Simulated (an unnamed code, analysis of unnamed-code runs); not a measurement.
# Preparing Li6MgBr8 (Fm-3m) as a host crystal, part 3 of 3

Aim: the runs on the perfect crystal Li6MgBr8 (Fm-3m) that a defect calculation needs first.

unnamed code; plane-wave PAW DFT, LDA; relaxation of the host's cell and atoms (the session's first sound run).

So far: The structure; Host cell relaxation; Primitive cell on a dense mesh; Self-consistent run; Defect free supercell relaxed from its symmetric sites.

### Step 6. Defect free supercell relaxed from displaced atoms

This step: plane-wave PAW DFT, LDA; relaxation of the defect-free supercell from random displacements, a test of the host's stability (unnamed code).

Input file pristine.rattled/input.yaml:

```yaml
crystal:
  lattice:
    - [10.6346367135, 0.0, 0.0]
    - [0.0, 10.6346367135, 0.0]
    - [0.0, 0.0, 10.6346367135]
  atoms:
    - { symbol: Li, position: [0.25, 0.0, 0.25] }
    - { symbol: Li, position: [0.25, 0.5, 0.75] }
    - { symbol: Li, position: [0.75, 0.0, 0.75] }
    - { symbol: Li, position: [0.75, 0.5, 0.25] }
    - { symbol: Li, position: [0.0, 0.25, 0.25] }
    - { symbol: Li, position: [0.0, 0.75, 0.75] }
    - { symbol: Li, position: [0.5, 0.25, 0.75] }
    - { symbol: Li, position: [0.5, 0.75, 0.25] }
    - { symbol: Li, position: [0.0, 0.25, 0.75] }
    - { symbol: Li, position: [0.0, 0.75, 0.25] }
    - { symbol: Li, position: [0.5, 0.25, 0.25] }
    - { symbol: Li, position: [0.5, 0.75, 0.75] }
    - { symbol: Li, position: [0.25, 0.0, 0.75] }
    - { symbol: Li, position: [0.25, 0.5, 0.25] }
    - { symbol: Li, position: [0.75, 0.0, 0.25] }
    - { symbol: Li, position: [0.75, 0.5, 0.75] }
    - { symbol: Li, position: [0.25, 0.25, 0.0] }
    - { symbol: Li, position: [0.25, 0.75, 0.5] }
    - { symbol: Li, position: [0.75, 0.25, 0.5] }
    - { symbol: Li, position: [0.75, 0.75, 0.0] }
    - { symbol: Li, position: [0.25, 0.25, 0.5] }
    - { symbol: Li, position: [0.25, 0.75, 0.0] }
    - { symbol: Li, position: [0.75, 0.25, 0.0] }
    - { symbol: Li, position: [0.75, 0.75, 0.5] }
    - { symbol: Mg, position: [0.0, 0.0, 0.0] }
    - { symbol: Mg, position: [0.0, 0.5, 0.5] }
    - { symbol: Mg, position: [0.5, 0.0, 0.5] }
    - { symbol: Mg, position: [0.5, 0.5, 0.0] }
    - { symbol: Br, position: [0.25, 0.25, 0.25] }
    - { symbol: Br, position: [0.25, 0.75, 0.75] }
    - { symbol: Br, position: [0.75, 0.25, 0.75] }
    - { symbol: Br, position: [0.75, 0.75, 0.25] }
    - { symbol: Br, position: [0.25, 0.25, 0.75] }
    - { symbol: Br, position: [0.25, 0.75, 0.25] }
    - { symbol: Br, position: [0.75, 0.25, 0.25] }
    - { symbol: Br, position: [0.75, 0.75, 0.75] }
    - { symbol: Br, position: [0.0, 0.2470068968, 0.0] }
    - { symbol: Br, position: [0.0, 0.7470068968, 0.5] }
    - { symbol: Br, position: [0.5, 0.2470068968, 0.5] }
    - { symbol: Br, position: [0.5, 0.7470068968, 0.0] }
    - { symbol: Br, position: [0.2529931032, 0.0, 0.5] }
    - { symbol: Br, position: [0.2529931032, 0.5, 0.0] }
    - { symbol: Br, position: [0.7529931032, 0.0, 0.0] }
    - { symbol: Br, position: [0.7529931032, 0.5, 0.5] }
    - { symbol: Br, position: [0.2470068968, 0.0, 0.0] }
    - { symbol: Br, position: [0.2470068968, 0.5, 0.5] }
    - { symbol: Br, position: [0.7470068968, 0.0, 0.5] }
    - { symbol: Br, position: [0.7470068968, 0.5, 0.0] }
    - { symbol: Br, position: [0.0, 0.0, 0.7529931032] }
    - { symbol: Br, position: [0.0, 0.5, 0.2529931032] }
    - { symbol: Br, position: [0.5, 0.0, 0.2529931032] }
    - { symbol: Br, position: [0.5, 0.5, 0.7529931032] }
    - { symbol: Br, position: [0.0, 0.0, 0.2470068968] }
    - { symbol: Br, position: [0.0, 0.5, 0.7470068968] }
    - { symbol: Br, position: [0.5, 0.0, 0.7470068968] }
    - { symbol: Br, position: [0.5, 0.5, 0.2470068968] }
    - { symbol: Br, position: [0.0, 0.2529931032, 0.5] }
    - { symbol: Br, position: [0.0, 0.7529931032, 0.0] }
    - { symbol: Br, position: [0.5, 0.2529931032, 0.0] }
    - { symbol: Br, position: [0.5, 0.7529931032, 0.5] }
basis:
  ecutwfc: 420
  xc_grid: 2
hamiltonian:
  xc: lda
kpoints:
  mp_grid: { grid: [1, 1, 1] }
scf:
  occupations: { method: fermi_dirac, width: 0.01 }
  max_iter: 80
output:
  forces: true
relax:
  f_tol: 0.01
  max_steps: 120
  random_displacement: { amplitude: 0.08, seed: 57 }
checkpoint:
  write: "../pristine.rattled.run"
  compress: false
  write_wavefunctions: false
  write_every: 100000
```

Started as:

```
$ dft run input.yaml --threads 4 --pin off --max-ram 7536MiB --backend cpu --events-out ev --progress --plain --runs-dir out
```

Numbers of over 12 decimals in the logs are rounded to 6 here.

Log:

```text
[...]
Crystal: 60 atoms, lattice volume = 1202.730 Å³
Basis set: ecut = 420 eV, 23583 PW (Γ), exchange–correlation on 144×144×144 points (8 copies of the dense FFT grid, shifted against one another)
Bands: 228, of which v1, the nominal top of the filled ones, is band 168 counted from 1 (167 counted from 0)
Symmetry: 1 space group operations
k-points: 1
[...]
SCF iter   1: F=—  HF=-98742.435559 eV  |F-HF|=—  |Δ(HF+E_count)|=         —  Δρ=5.01e-3  dr2=1.18e-1  ethr=1.77e-3  ⟨swp⟩=9.0  Hψ=1137  notcnv=0  defer=48
[...]
SCF iter   6: F=-98742.300777 eV  HF=-98742.300776 eV  |F-HF|=6.38e-8  |Δ(HF+E_count)|=   2.68e-7  Δρ=5.04e-6  dr2=2.57e-7  ethr=7.44e-10  ⟨swp⟩=4.0  Hψ=668  notcnv=0
SCF 1 converged in 6 iterations: F = -98742.300777 eV  dr2 = 2.57e-7
[...]
relax step   1: F+E_penalty+E_count = -98742.30077655 eV  Δ(F+E_penalty+E_count) = +0.000e0 eV  max|allowed force component| = 5.008e-1 eV/Å  Δτ_max = 0.0000 Å  (6 SCF iters, dr2 threshold 2.50e-6 eV, accepted)
[...]
relax step   2: F+E_penalty+E_count = -98742.44923764 eV  Δ(F+E_penalty+E_count) = -1.485e-1 eV  max|allowed force component| = 3.710e-1 eV/Å  Δτ_max = 0.1920 Å  (5 SCF iters, dr2 threshold 1.57e-5 eV, accepted)
relax step   3: F+E_penalty+E_count = -98742.81112962 eV  Δ(F+E_penalty+E_count) = -3.619e-1 eV  max|allowed force component| = 1.606e-2 eV/Å  Δτ_max = 0.1219 Å  (5 SCF iters, dr2 threshold 8.60e-6 eV, accepted)
relax step   4: F+E_penalty+E_count = -98742.81113095 eV  Δ(F+E_penalty+E_count) = -1.329e-6 eV  max|allowed force component| = 1.605e-2 eV/Å  Δτ_max = 0.0000 Å  (3 SCF iters, accepted)
SCF iter   1: F=—  HF=-98742.812964 eV  |F-HF|=—  |Δ(HF+E_count)|=         —  Δρ=6.18e-4  dr2=4.29e-3  ethr=9.41e-6  ⟨swp⟩=4.0  Hψ=385  notcnv=0  defer=54
[...]
SCF iter   5: F=-98742.812732 eV  HF=-98742.812732 eV  |F-HF|=1.98e-9  |Δ(HF+E_count)|=   1.17e-7  Δρ=1.05e-6  dr2=1.50e-8  ethr=2.98e-11  ⟨swp⟩=5.0  Hψ=792  notcnv=0
SCF 5 converged in 5 iterations: F = -98742.812732 eV  dr2 = 1.50e-8
relax step   5: F+E_penalty+E_count = -98742.81273206 eV  Δ(F+E_penalty+E_count) = -1.601e-3 eV  max|allowed force component| = 1.682e-3 eV/Å  Δτ_max = 0.0170 Å  (5 SCF iters, accepted)
SCF converged after 5 iterations
Free energy (F): -98742.812732 eV
[...]
Internal energy: -98742.812732 eV  (E = F + TS)
E sigma→0 (E₀):  -98742.812732 eV
Fermi energy:    5.152171 eV
[...]
--- Forces (eV/Å), atoms counted from 1 ---
  atom   1  Li    -0.00000033     0.00023537     0.00054493
  atom   2  Li    -0.00004053    -0.00017527     0.00028625
  atom   3  Li     0.00074720    -0.00062977     0.00052350
  atom   4  Li    -0.00056631     0.00012220     0.00031091
  atom   5  Li    -0.00071881     0.00079411    -0.00040131
  atom   6  Li     0.00002204    -0.00004273     0.00027895
  atom   7  Li    -0.00002669    -0.00013167     0.00000992
  atom   8  Li    -0.00070133     0.00077592     0.00089388
  atom   9  Li     0.00010886     0.00002186    -0.00033007
  atom  10  Li    -0.00086956     0.00074772    -0.00000902
  atom  11  Li    -0.00091979     0.00034766    -0.00022012
  atom  12  Li     0.00005142    -0.00045288     0.00058337
  atom  13  Li     0.00057819     0.00021803     0.00047072
  atom  14  Li    -0.00046973     0.00045373     0.00003009
  atom  15  Li    -0.00002337     0.00010131     0.00054276
  atom  16  Li     0.00027592    -0.00063588     0.00042042
  atom  17  Li     0.00041267    -0.00012956    -0.00168146
  atom  18  Li    -0.00005907    -0.00077537    -0.00050927
  atom  19  Li     0.00006879    -0.00004563    -0.00065224
  atom  20  Li    -0.00030537     0.00072099    -0.00006367
  atom  21  Li    -0.00025537    -0.00057006    -0.00142602
  atom  22  Li    -0.00091445    -0.00028313    -0.00098360
  atom  23  Li     0.00006957     0.00013429    -0.00106899
  atom  24  Li    -0.00061892    -0.00052424     0.00015225
  atom  25  Mg     0.00039966     0.00055717     0.00018231
  atom  26  Mg    -0.00039584    -0.00032713    -0.00016572
  atom  27  Mg     0.00014610     0.00042056    -0.00005810
  atom  28  Mg     0.00062257    -0.00056093     0.00016921
  atom  29  Br    -0.00019447     0.00014031    -0.00085144
  atom  30  Br     0.00013444     0.00015804    -0.00039464
  atom  31  Br     0.00017438    -0.00030159    -0.00023020
  atom  32  Br    -0.00009063    -0.00001263     0.00010391
  atom  33  Br     0.00030804     0.00006546    -0.00058709
  atom  34  Br    -0.00057840     0.00009039    -0.00042515
  atom  35  Br    -0.00054468    -0.00000344    -0.00049015
  atom  36  Br     0.00038425    -0.00024822     0.00013382
  atom  37  Br     0.00034082     0.00018944     0.00023411
  atom  38  Br    -0.00020378    -0.00002171    -0.00010716
  atom  39  Br     0.00016483     0.00068107     0.00015596
  atom  40  Br    -0.00020167     0.00016492     0.00064000
[...]
atom  49  Br     0.00057190     0.00011264     0.00004525
  atom  50  Br    -0.00025934     0.00025979    -0.00018666
  atom  51  Br     0.00018796    -0.00003119     0.00028023
  atom  52  Br     0.00045924    -0.00019142    -0.00011836
  atom  53  Br    -0.00018350     0.00034758     0.00020322
  atom  54  Br    -0.00000555     0.00006474     0.00010038
  atom  55  Br     0.00070650    -0.00067352     0.00052008
  atom  56  Br    -0.00037966     0.00014016     0.00031323
  atom  57  Br    -0.00011610    -0.00015220    -0.00020932
  atom  58  Br    -0.00014825     0.00021023     0.00009843
  atom  59  Br     0.00036293    -0.00007135     0.00006695
  atom  60  Br     0.00014538    -0.00000852     0.00062235
  max |Σ_I F_I| component: 4.23e-5 eV/Å
--- Relaxed structure (5 steps of the walk, 5 accepted, 0 SCFs on fresh bases) ---
  F+E_penalty+E_count = -98742.81273206 eV   max|allowed force component| = 1.682e-3 eV/Å
  atoms:
    - { symbol: Li, position: [0.250112, 1.0306543435790048e-5, 0.250766] }
    - { symbol: Li, position: [0.250039, 0.500095, 0.750862] }
    - { symbol: Li, position: [0.749940, 0.000151, 0.750785] }
    - { symbol: Li, position: [0.750221, 0.500017, 0.250765] }
    - { symbol: Li, position: [0.000217, 0.249892, 0.250974] }
    - { symbol: Li, position: [6.864332420615789e-5, 0.750072, 0.750811] }
    - { symbol: Li, position: [0.500041, 0.250083, 0.750873] }
    - { symbol: Li, position: [0.500238, 0.749961, 0.250736] }
    - { symbol: Li, position: [3.9065871284428746e-5, 0.250084, 0.750951] }
    - { symbol: Li, position: [0.000251, 0.749911, 0.250806] }
    - { symbol: Li, position: [0.500227, 0.249996, 0.250875] }
    - { symbol: Li, position: [0.500064, 0.750114, 0.750738] }
    - { symbol: Li, position: [0.249947, 7.096741608342711e-5, 0.750772] }
    - { symbol: Li, position: [0.250208, 0.499989, 0.250886] }
    - { symbol: Li, position: [0.750104, 1.1399341975194643e-5, 0.250771] }
    - { symbol: Li, position: [0.750013, 0.500151, 0.750751] }
    - { symbol: Li, position: [0.250007, 0.250091, 0.001094] }
    - { symbol: Li, position: [0.250133, 0.750165, 0.500921] }
    - { symbol: Li, position: [0.750101, 0.250094, 0.500963] }
    - { symbol: Li, position: [0.750159, 0.749953, 0.000813] }
    - { symbol: Li, position: [0.250133, 0.250150, 0.501087] }
    - { symbol: Li, position: [0.250197, 0.750123, 0.000954] }
    - { symbol: Li, position: [0.750039, 0.250020, 0.000985] }
    - { symbol: Li, position: [0.750184, 0.750134, 0.500799] }
    - { symbol: Mg, position: [1.714103256518515e-5, 5.511944123403537e-6, 0.000822] }
    - { symbol: Mg, position: [0.000136, 0.500070, 0.500859] }
    - { symbol: Mg, position: [0.500067, 4.065777050354805e-5, 0.500793] }
    - { symbol: Mg, position: [0.500026, 0.500060, 0.000812] }
    - { symbol: Br, position: [0.250136, 0.250030, 0.250958] }
    - { symbol: Br, position: [0.250073, 0.750087, 0.750877] }
    - { symbol: Br, position: [0.750039, 0.250103, 0.750886] }
    - { symbol: Br, position: [0.750161, 0.750024, 0.250807] }
    - { symbol: Br, position: [0.250036, 0.250074, 0.750951] }
    - { symbol: Br, position: [0.250181, 0.750031, 0.250870] }
    - { symbol: Br, position: [0.750162, 0.250028, 0.250907] }
    - { symbol: Br, position: [0.750051, 0.750092, 0.750805] }
    - { symbol: Br, position: [3.219953465629234e-5, 0.246677, 0.000901] }
    - { symbol: Br, position: [0.000139, 0.746730, 0.500828] }
    - { symbol: Br, position: [0.500095, 0.246701, 0.500848] }
    - { symbol: Br, position: [0.500115, 0.746713, 0.000787] }
    - { symbol: Br, position: [0.253411, 9.257601273404155e-5, 0.500803] }
    - { symbol: Br, position: [0.253378, 0.500083, 0.000872] }
    - { symbol: Br, position: [0.753366, 2.2999217569597922e-5, 0.000819] }
    - { symbol: Br, position: [0.753479, 0.500097, 0.500791] }
    - { symbol: Br, position: [0.246679, 7.967285100855656e-5, 0.000817] }
    - { symbol: Br, position: [0.246786, 0.500101, 0.500884] }
    - { symbol: Br, position: [0.746729, 6.828057732779712e-5, 0.500818] }
    - { symbol: Br, position: [0.746693, 0.500023, 0.000794] }
    - { symbol: Br, position: [-6.756211185562647e-6, 6.016733875422809e-5, 0.754168] }
    - { symbol: Br, position: [0.000173, 0.499990, 0.254199] }
    - { symbol: Br, position: [0.500103, 3.340156058657487e-5, 0.254134] }
    - { symbol: Br, position: [0.500021, 0.500073, 0.754160] }
    - { symbol: Br, position: [0.000101, -3.153968442294459e-5, 0.247485] }
    - { symbol: Br, position: [5.764797937967252e-5, 0.500083, 0.747512] }
    - { symbol: Br, position: [0.500002, 9.17646260517679e-5, 0.747452] }
    - { symbol: Br, position: [0.500153, 0.500024, 0.247473] }
    - { symbol: Br, position: [0.000113, 0.253407, 0.500923] }
    - { symbol: Br, position: [0.000108, 0.753355, 0.000818] }
    - { symbol: Br, position: [0.500037, 0.253397, 0.000865] }
    - { symbol: Br, position: [0.500108, 0.753398, 0.500784] }
```

Wall time 15 s (4 threads of Intel Xeon Platinum 8488C (Sapphire Rapids), shared host); peak memory 1.1 GiB; 52 s of CPU time.

Relaxation path:

```csv
step,energy less that of the first step (eV),largest force component (eV/Å)
1,0.0000,0.5008
2,-0.1485,0.3710
3,-0.5104,0.0161
4,-0.5104,0.0160
5,-0.5120,0.0017
```

The relaxation ends 8.5 meV an atom lower than the displaced start, with a largest force component of 0.0017 eV/Å.

### Step 7. Results

| Property | Result |
| --- | --- |
| primitive cell vectors, lengths | 7.520, 7.520, 7.520 Å |
| supercell relaxed in its symmetry less the displaced and relaxed one | 0.000 eV |
| energy an atom at the zone centre alone less that on the dense mesh | 0.014 eV |

In words: Step 2: The cell shrank by 7.6 % in volume. Step 2: First to last step the energy falls by 0.168 eV, across changes of basis; the largest move, 0.027 Å, is that of Br14 and 5 other atoms alike. Step 6: The energy fell by 0.512 eV from the randomly displaced start; the atoms end within 0.005 Å of the sites as typed, once the mean shift is taken out. The displaced cell ends within 0.01 eV of the symmetric one relaxed in its symmetry, so no lower structure shows in this supercell. All at zero temperature.

[Logs are printed without paths, hosts, clocks, repeated set-up lines and the standing remarks that a program may print on its own settings, such as how far it seeks lower states.]

[Hosts, paths, dates, database ids (printed as entryN), source tags and the programs' standing remarks are cut or masked in the printed files.]

[Runs of the host that timed out are not shown.]

[For some hosts the program warned that the k-mesh of the response run may be too coarse for force constants and the static dielectric constant; such warnings are not always shown.]
